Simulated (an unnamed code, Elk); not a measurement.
# Polarisability and absorbance of two-dimensional TiI2 (model structure)

Aim: how much light one layer of TiI2 (model structure) absorbs, and at which energies. The structure is a model built here, which may or may not match a known phase. The cell is first relaxed with the unnamed code.

Calculated with Elk 11.2.3 (patched build); DFT, PBE, all-electron APW+lo, Dirac cores, scalar-relativistic bands, independent-particle optical response without local fields.

## Step 1: Starting point

The cell holds 3 atoms: 2 I and 1 Ti. Cell: a = 3.939 Å, b = 3.939 Å, c = 30.847 Å, α = 90.0°, β = 90.0°, γ = 120.0°. All Br replaced by I in a single layer of TiBr2. Vacuum lies along c. The height across the vacuum is the one that the program set for its solve, not the one typed.

## Step 2: Relaxation

Spectra hang on bond lengths, so the cell is first brought to its minimum.

This step: DFT, PBE, plane-wave PAW, default files, scalar-relativistic, relaxation (unnamed code).

input.yaml reads:

```yaml
crystal:
  lattice:
    - [3.9392795002, 0.0, 0.0]
    - [-1.9696397501, 3.4115161198, 0.0]
    - [0.0, 0.0, 19.246]
  atoms:
    - { symbol: I, position: [0.0, 0.0, 0.59153936] }
    - { symbol: I, position: [0.6666666667, 0.3333333333, 0.40846064] }
    - { symbol: Ti, position: [0.3333333333, 0.6666666667, 0.5] }
  periodic: [true, true, false]
kpoints:
  mp_grid: { grid: [7, 7, 1] }
scf:
  occupations: { method: fermi_dirac, width: 0.05 }
hamiltonian:
  xc: pbe
output:
  forces: true
  stress: true
relax:
  f_tol: 0.02
  max_steps: 50
  cell: {}
```

Started as:

```sh
> dft run input.yaml --threads 4 --pin off --max-ram 8192MiB --backend cpu --events-out ev --progress --plain --runs-dir out
```

Numbers of over 12 decimals in the logs are rounded to 6 here.

Output:

```text
Warning: crystal.periodic: the lattice vector that does not repeat stood 0.000° off the slab's normal, 19.246 Å along it as the deck builds it. The run solves the slab on a vector along the normal, 30.847 Å long, with every atom where it was (on the deck's vector they left 15.72 Å outside them, and the widest stretch free of ions among them is 1.76 Å). A fractional position that the run reports is one of the run's ce [...]
crystal.periodic: the lattice vector that does not repeat stood 0.000° off the slab's normal, 19.246 Å along it as the deck builds it. The run solves the slab on a vector along the normal, 30.847 Å long, with every atom where it was (on the deck's vector they left 15.72 Å outside them, and the widest stretch free of ions among them is 1.76 Å). A fractional position that the run reports is one of the run's cell, which [...]
Engine: dft, aarch64-unknown-linux-gnu
Pseudopotentials: kind: paw
Pseudopotential: I, paw, valence charge 17, recommended cutoff 420 eV (normal), I.paw
Pseudopotential: Ti, paw, valence charge 12, recommended cutoff 420 eV (normal), Ti.paw
Functional definition: PBE
  parameter kappa = 0.804
  parameter beta = 0.066725
  exchange = pbe_x(kappa = kappa, mu = beta*pi^2/3)
  correlation = pbe_c(beta = beta)
Crystal: 3 atoms, lattice volume = 414.551 Å³
Basis set: ecut = 420 eV, 8203 PW (Γ), exchange–correlation on 54×54×432 points (8 copies of the dense FFT grid, shifted against one another)
Bands: 28, of which v1, the nominal top of the filled ones, is band 23 counted from 1 (22 counted from 0)
Symmetry: 12 space group operations
Space group: P-3m1 (ITA 164), of the structure as read, at distance tolerance 7.5e-5 Å
k-points: 8 of 49
Non-local potential: I, projectors of the file, l = 0: 2, l = 1: 2, l = 2: 2, l = 3: 2
Non-local potential: Ti, projectors of the file, l = 0: 3, l = 1: 2, l = 2: 3, l = 3: 1
PAW form: soft (Blöchl's): semilocal exchange-correlation on the pseudo side does not see the compensation charge
PAW one-centre angular grid: I, 590 points (default); XC on 64 Gauss nodes
PAW one-centre angular grid: Ti, 590 points (default); XC on 64 Gauss nodes
Initial density: superposition of atomic densities (neutral atoms: chi_scale 0, normalization atom), corrected by the library's trained network
Initial wavefunctions: pseudopotential atomic-orbital guess
Functional: x = pbe(κ = 0.804, μ = 0.219515), c = pbe(β = 0.066725)
SCF iter   1: F=—  HF=-17527.300267 eV  |F-HF|=—  |Δ(HF+E_count)|=         —  Δρ=1.53e-3  dr2=4.10e-2  ethr=1.77e-3  ⟨swp⟩=14.2  Hψ=1494  notcnv=0
preconditioner: auto → LDOS  [metal: Δε(μ)=0.117 eV  Ē_g=7.353 eV  σ=0.050 eV  W_gap=0.47  n_scr=48 (ndim 8)  ℏωp=7.7 eV  f_vac=0.756  D(μ)=2.64/eV (n_scr^D=10)  β→1.0]
SCF iter   2: F=—  HF=-17527.297057 eV  |F-HF|=—  |Δ(HF+E_count)|=   3.21e-3  Δρ=1.31e-3  dr2=2.16e-2  ethr=8.91e-5  ⟨swp⟩=5.1  Hψ=647  notcnv=0
SCF iter   3: F=—  HF=-17527.292402 eV  |F-HF|=—  |Δ(HF+E_count)|=   4.65e-3  Δρ=4.25e-4  dr2=1.50e-3  ethr=4.69e-5  ⟨swp⟩=3.0  Hψ=486  notcnv=0
SCF iter   4: F=—  HF=-17527.292109 eV  |F-HF|=—  |Δ(HF+E_count)|=   2.93e-4  Δρ=9.08e-5  dr2=4.32e-5  ethr=3.26e-6  ⟨swp⟩=3.5  Hψ=533  notcnv=0
SCF iter   5: F=—  HF=-17527.292203 eV  |F-HF|=—  |Δ(HF+E_count)|=   9.40e-5  Δρ=3.33e-5  dr2=6.21e-6  ethr=9.39e-8  ⟨swp⟩=2.9  Hψ=334  notcnv=0
SCF iter   6: F=—  HF=-17527.292207 eV  |F-HF|=—  |Δ(HF+E_count)|=   3.97e-6  Δρ=1.15e-5  dr2=3.94e-7  ethr=1.35e-8  ⟨swp⟩=2.8  Hψ=334  notcnv=0
SCF iter   7: F=-17527.292207 eV  HF=-17527.292207 eV  |F-HF|=5.46e-8  |Δ(HF+E_count)|=   2.51e-7  Δρ=3.03e-6  dr2=2.14e-8  ethr=2.17e-10  ⟨swp⟩=7.5  Hψ=1032  notcnv=0
SCF 1 converged in 7 iterations: F = -17527.292207 eV  dr2 = 2.14e-8
  greatest PAW one-centre occupation: 0.999 electrons in one spin orbital (limit 2), on the I atom at site 1 (counted from 0), in its partial waves of l = 2
relax step   1: F+E_penalty+E_count = -17527.29220726 eV  Δ(F+E_penalty+E_count) = +0.000e0 eV  max|allowed force component| = 2.176e-1 eV/Å  Δτ_max = 0.0000 Å  P = -1.401 N/m  Ω = 414.551 Å³  fix = [c, alpha, beta]  reactions: c +0.000 N/m  (7 SCF iters, dr2 threshold 1.00e-7 eV, accepted)
Crystal: 3 atoms, lattice volume = 405.671 Å³
Basis set: ecut = 420 eV, 8035 PW (Γ), exchange–correlation on 54×54×432 points (8 copies of the dense FFT grid, shifted against one another)
Initial density: handed on by an earlier stage of this run
Initial wavefunctions: those handed on with the density
iter 1 solved again at ethr=8.59e-5 eV; its pass at ethr=3.10e-3 eV (dr2=3.95e-2 eV) is discarded
SCF iter   1: F=—  HF=-17527.316682 eV  |F-HF|=—  |Δ(HF+E_count)|=         —  Δρ=1.86e-3  dr2=4.00e-2  ethr=8.59e-5  ⟨swp⟩=2.1  Hψ=1578  notcnv=0
preconditioner: auto → LDOS  [metal: Δε(μ)=0.108 eV  Ē_g=7.496 eV  σ=0.050 eV  W_gap=0.43  n_scr=36 (ndim 8)  ℏωp=7.8 eV  f_vac=0.760  D(μ)=2.45/eV (n_scr^D=10)  β→1.0]
SCF iter   2: F=—  HF=-17527.312589 eV  |F-HF|=—  |Δ(HF+E_count)|=   4.09e-3  Δρ=1.09e-3  dr2=9.30e-3  ethr=8.59e-5  ⟨swp⟩=3.2  Hψ=398  notcnv=0
SCF iter   3: F=—  HF=-17527.310992 eV  |F-HF|=—  |Δ(HF+E_count)|=   1.60e-3  Δρ=4.28e-4  dr2=1.87e-3  ethr=2.02e-5  ⟨swp⟩=3.0  Hψ=519  notcnv=0
SCF iter   4: F=—  HF=-17527.310704 eV  |F-HF|=—  |Δ(HF+E_count)|=   2.88e-4  Δρ=1.36e-4  dr2=1.46e-4  ethr=4.06e-6  ⟨swp⟩=3.8  Hψ=494  notcnv=0
SCF iter   5: F=—  HF=-17527.310789 eV  |F-HF|=—  |Δ(HF+E_count)|=   8.47e-5  Δρ=5.73e-5  dr2=1.16e-5  ethr=3.18e-7  ⟨swp⟩=2.6  Hψ=271  notcnv=0
SCF iter   6: F=—  HF=-17527.310793 eV  |F-HF|=—  |Δ(HF+E_count)|=   4.46e-6  Δρ=1.13e-5  dr2=3.85e-7  ethr=2.52e-8  ⟨swp⟩=3.0  Hψ=361  notcnv=0
SCF iter   7: F=-17527.310794 eV  HF=-17527.310794 eV  |F-HF|=7.96e-8  |Δ(HF+E_count)|=   5.80e-7  Δρ=3.04e-6  dr2=2.18e-8  ethr=6.52e-10  ⟨swp⟩=7.0  Hψ=943  notcnv=0
SCF 2 converged in 7 iterations: F = -17527.310794 eV  dr2 = 2.18e-8
relax step   2: F+E_penalty+E_count = -17527.31079398 eV  Δ(F+E_penalty+E_count) = -1.859e-2 eV  max|allowed force component| = 1.532e-1 eV/Å  Δτ_max = 0.0428 Å  P = -0.245 N/m  Ω = 405.671 Å³  energy of the carried Pulay correction = +2.112e-4 eV  fix = [c, alpha, beta]  reactions: c -0.000 N/m  (7 SCF iters, dr2 threshold 3.00e-7 eV, accepted)
Crystal: 3 atoms, lattice volume = 398.818 Å³
Basis set: ecut = 420 eV, 7879 PW (Γ), exchange–correlation on 54×54×432 points (8 copies of the dense FFT grid, shifted against one another)
iter 1 solved again at ethr=2.64e-6 eV; its pass at ethr=3.10e-3 eV (dr2=1.21e-3 eV) is discarded
SCF iter   1: F=—  HF=-17527.319951 eV  |F-HF|=—  |Δ(HF+E_count)|=         —  Δρ=8.71e-4  dr2=1.34e-3  ethr=2.64e-6  ⟨swp⟩=3.1  Hψ=1778  notcnv=0
preconditioner: auto → LDOS  [insulator: Δε(μ)=0.154 eV  Ē_g=7.563 eV  σ=0.050 eV  W_gap=0.53  n_scr=36 (ndim 8)  ℏωp=7.9 eV  f_vac=0.757  D(μ)=2.21/eV (n_scr^D=8)  ε∞_Penn≈2.1  β→1.0]
SCF iter   2: F=—  HF=-17527.319921 eV  |F-HF|=—  |Δ(HF+E_count)|=   3.06e-5  Δρ=1.47e-4  dr2=2.45e-4  ethr=2.64e-6  ⟨swp⟩=2.5  Hψ=333  notcnv=0
SCF iter   3: F=—  HF=-17527.320023 eV  |F-HF|=—  |Δ(HF+E_count)|=   1.03e-4  Δρ=1.31e-4  dr2=1.55e-4  ethr=5.33e-7  ⟨swp⟩=3.0  Hψ=454  notcnv=0
SCF iter   4: F=—  HF=-17527.319986 eV  |F-HF|=—  |Δ(HF+E_count)|=   3.70e-5  Δρ=3.28e-5  dr2=6.04e-6  ethr=3.37e-7  ⟨swp⟩=3.0  Hψ=443  notcnv=0
SCF iter   5: F=—  HF=-17527.319989 eV  |F-HF|=—  |Δ(HF+E_count)|=   2.51e-6  Δρ=1.12e-5  dr2=5.96e-7  ethr=1.31e-8  ⟨swp⟩=3.1  Hψ=490  notcnv=0
SCF iter   6: F=-17527.319989 eV  HF=-17527.319989 eV  |F-HF|=5.49e-8  |Δ(HF+E_count)|=   5.82e-7  Δρ=2.29e-6  dr2=1.96e-8  ethr=6.52e-10  ⟨swp⟩=7.2  Hψ=930  notcnv=0
SCF 3 converged in 6 iterations: F = -17527.319989 eV  dr2 = 1.96e-8
relax step   3: F+E_penalty+E_count = -17527.31998938 eV  Δ(F+E_penalty+E_count) = -9.195e-3 eV  max|allowed force component| = 3.026e-2 eV/Å  Δτ_max = 0.0338 Å  P = -0.160 N/m  Ω = 398.818 Å³  energy of the carried Pulay correction = +3.773e-4 eV  fix = [c, alpha, beta]  reactions: c -0.000 N/m  (6 SCF iters, dr2 threshold 3.00e-7 eV, accepted)
[...]
relax step   4: F+E_penalty+E_count = -17527.32112535 eV  Δ(F+E_penalty+E_count) = -1.136e-3 eV  max|allowed force component| = 1.306e-4 eV/Å  Δτ_max = 0.0119 Å  P = -0.043 N/m  Ω = 395.476 Å³  energy of the carried Pulay correction = +4.594e-4 eV  fix = [c, alpha, beta]  reactions: c -0.000 N/m  (6 SCF iters, dr2 threshold 5.72e-8 eV, accepted)
Initial wavefunctions: pseudopotential atomic-orbital guess (no wavefunctions were taken with the density)
iter 1 solved again at ethr=2.10e-7 eV; its pass at ethr=3.10e-3 eV (dr2=9.67e-5 eV) is discarded
SCF iter   1: F=—  HF=-17527.320536 eV  |F-HF|=—  |Δ(HF+E_count)|=         —  Δρ=1.91e-5  dr2=2.31e-7  ethr=2.10e-7  ⟨swp⟩=6.0  Hψ=2384  notcnv=0
preconditioner: auto → LDOS  [insulator: Δε(μ)=0.147 eV  Ē_g=7.552 eV  σ=0.050 eV  W_gap=0.52  n_scr=36 (ndim 8)  ℏωp=7.9 eV  f_vac=0.756  D(μ)=2.18/eV (n_scr^D=8)  ε∞_Penn≈2.1  β→1.0]
SCF iter   2: F=—  HF=-17527.320613 eV  |F-HF|=—  |Δ(HF+E_count)|=   7.66e-5  Δρ=6.89e-6  dr2=1.45e-7  ethr=5.02e-10  ⟨swp⟩=4.1  Hψ=556  notcnv=0
SCF iter   3: F=—  HF=-17527.320613 eV  |F-HF|=—  |Δ(HF+E_count)|=   8.43e-8  Δρ=2.10e-6  dr2=9.44e-9  ethr=3.16e-10  ⟨swp⟩=2.9  Hψ=425  notcnv=0
SCF iter   4: F=—  HF=-17527.320613 eV  |F-HF|=—  |Δ(HF+E_count)|=   2.62e-8  Δρ=6.49e-7  dr2=1.93e-9  ethr=2.05e-11  ⟨swp⟩=3.0  Hψ=511  notcnv=0
SCF iter   5: F=—  HF=-17527.320613 eV  |F-HF|=—  |Δ(HF+E_count)|=   8.53e-9  Δρ=2.93e-7  dr2=3.45e-10  ethr=4.20e-12  ⟨swp⟩=3.4  Hψ=480  notcnv=0
SCF iter   6: F=—  HF=-17527.320613 eV  |F-HF|=—  |Δ(HF+E_count)|=   1.43e-9  Δρ=9.01e-8  dr2=4.92e-11  ethr=1.00e-12  ⟨swp⟩=3.9  Hψ=486  notcnv=0
SCF iter   7: F=-17527.320613 eV  HF=-17527.320613 eV  |F-HF|=4.73e-11  |Δ(HF+E_count)|=   1.04e-9  Δρ=2.41e-8  dr2=2.32e-12  ethr=1.00e-12  ⟨swp⟩=9.0  Hψ=1285  notcnv=0
SCF 5 converged in 7 iterations: F = -17527.320613 eV  dr2 = 2.32e-12
relax step   5: F+E_penalty+E_count = -17527.32061279 eV  Δ(F+E_penalty+E_count) = +5.126e-4 eV  max|allowed force component| = 2.337e-4 eV/Å  Δτ_max = 0.0000 Å  P = -0.041 N/m  Ω = 395.476 Å³  fix = [c, alpha, beta]  reactions: c -0.000 N/m  stress off target by 4.07e-2 N/m on what of the cell is left free  SCF on the basis re-selected at this cell (its energy is not comparable with the rows above)  (7 SCF iters)
basis re-selected at this cell: Δ(F+E_penalty+E_count) = +5.126e-4 eV, ΔP = +0.003 N/m vs the last step (what re-selecting the basis moved, of the pressure what is left beyond the Pulay correction that the steps carried, after the strain that the cell walked since its last selection, with what the two solves' SCF thresholds leave and, on support functions, any second-order correction that the steps lacked; it is no m [...]
SCF converged after 7 iterations
Free energy (F): -17527.320613 eV
Harris-Foulkes:  -17527.320613 eV  (|F-HF|=4.73e-11)
Internal energy: -17527.301399 eV  (E = F + TS)
E sigma→0 (E₀):  -17527.311006 eV
Entropy (-TS):   -0.019214 eV (-6.405 meV/atom)
Fermi energy:    -3.523264 eV
--- Per-component energies (eV) ---
  E_band       = -1521.042581
  E_kinetic    = 649.904602
  E_local      = -92233.657692  (includes V_loc(G=0)·N_el)
  E_nonlocal   = -170.349354
  E_hartree    = 45808.818938
  E_xc         = -352.953019
  E_vxc        = -378.399756  (∫ρ·V_xc dr)
  E_paw        = -10681.668399  (= ΣΔE_a)
  E_vpaw       = -1006.178376  (= ΣTr[D̂ρ^β])
  E_aug_tail   = 0.000108  (compensation charges beyond the density's cutoff)
  E_ewald      = 39452.603418
  E_smearing   = -0.019214  (= −TS)
  E_closure    = 0.000000  (closes the sum)
  Σ components = -17527.320613   (vs F -17527.320613, Δ=0.00e0)
--- Forces (eV/Å), atoms counted from 1 ---
  atom   1  I      0.00000000     0.00000000     0.00023370
  atom   2  I     -0.00000000    -0.00000000    -0.00023370
  atom   3  Ti    -0.00000000     0.00000000     0.00000000
  max |Σ_I F_I| component: 4.21e-30 eV/Å
--- 2D stress c σ (N/m, compression-positive) ---
       -0.040750      -0.000000       0.000000
        0.000000      -0.040750      -0.000000
        0.000000      -0.000000      -0.000000
  P = ½ c Tr σ = -0.0407 N/m
--- Relaxed structure (4 steps of the walk, 4 accepted, 1 SCFs on fresh bases) ---
  F+E_penalty+E_count = -17527.32061279 eV   max|allowed force component| = 2.337e-4 eV/Å   (the final SCF, on the basis selected at the relaxed cell)
  cell:  # Å, volume = 395.4761 Å³
    - [3.847582, 0.0, 0]
    - [-1.923791, 3.332104, 0]
    - [0, 0, 30.84706609024]
  atoms:
    - { symbol: I, position: [0, 0, 0.369164] }
    - { symbol: I, position: [0.666667, 0.333333, 0.254753] }
    - { symbol: Ti, position: [0.333333, 0.666667, 0.311958] }
```

Elapsed: 9.9 s, on 4 threads of Arm Neoverse V2, shared host; peak memory 0.81 GiB.

With the open boundary the program solves in a cell lengthened to 30.8 Å along the normal; volumes below are of that cell.

Step by step:

```csv
step,energy less that of the first step (eV),largest force component (eV/Å),volume (Å³)
1,0.0000,0.2176,414.55
2,-0.0186,0.1532,405.67
3,-0.0278,0.0303,398.82
4,-0.0289,0.0001,395.48
5*,-0.0284,0.0002,395.48
```

Relaxation steps marked * repeat the geometry before them on a plane-wave basis chosen anew for their cell, so energy and pressure can jump there.

The run keeps the 12 symmetry operations that it works with, so distortions that break them were not tested.

```
cell as run  before  after  change
      a (Å)   3.939  3.848  -2.3 %
      b (Å)   3.939  3.848  -2.3 %
```

The relaxed structure:

```cif
data_structure
_symmetry_space_group_name_H-M 'P 1'
_symmetry_Int_Tables_number 1
_cell_length_a 3.8476
_cell_length_b 3.8476
_cell_length_c 30.8471
_cell_angle_alpha 90.000
_cell_angle_beta 90.000
_cell_angle_gamma 120.000
_cell_volume 395.48
loop_
_atom_site_label
_atom_site_type_symbol
_atom_site_fract_x
_atom_site_fract_y
_atom_site_fract_z
_atom_site_occupancy
I1 I 0.00000 0.00000 0.36916 1
I2 I 0.66667 0.33333 0.25475 1
Ti3 Ti 0.33333 0.66667 0.31196 1
```

The relaxation ends with a largest force component of 2.3e-4 eV/Å.

(Continued in part 2 of 2.)

[Machine, clock and banner lines and Python warnings are left out of the logs.]

[Logs are printed without paths, hosts, clocks, repeated set-up lines and the standing remarks that a program may print on its own settings, such as how far it seeks lower states.]

[Hosts, paths, dates, database ids (printed as entryN), source tags and the programs' standing remarks are cut or masked in the printed files.]
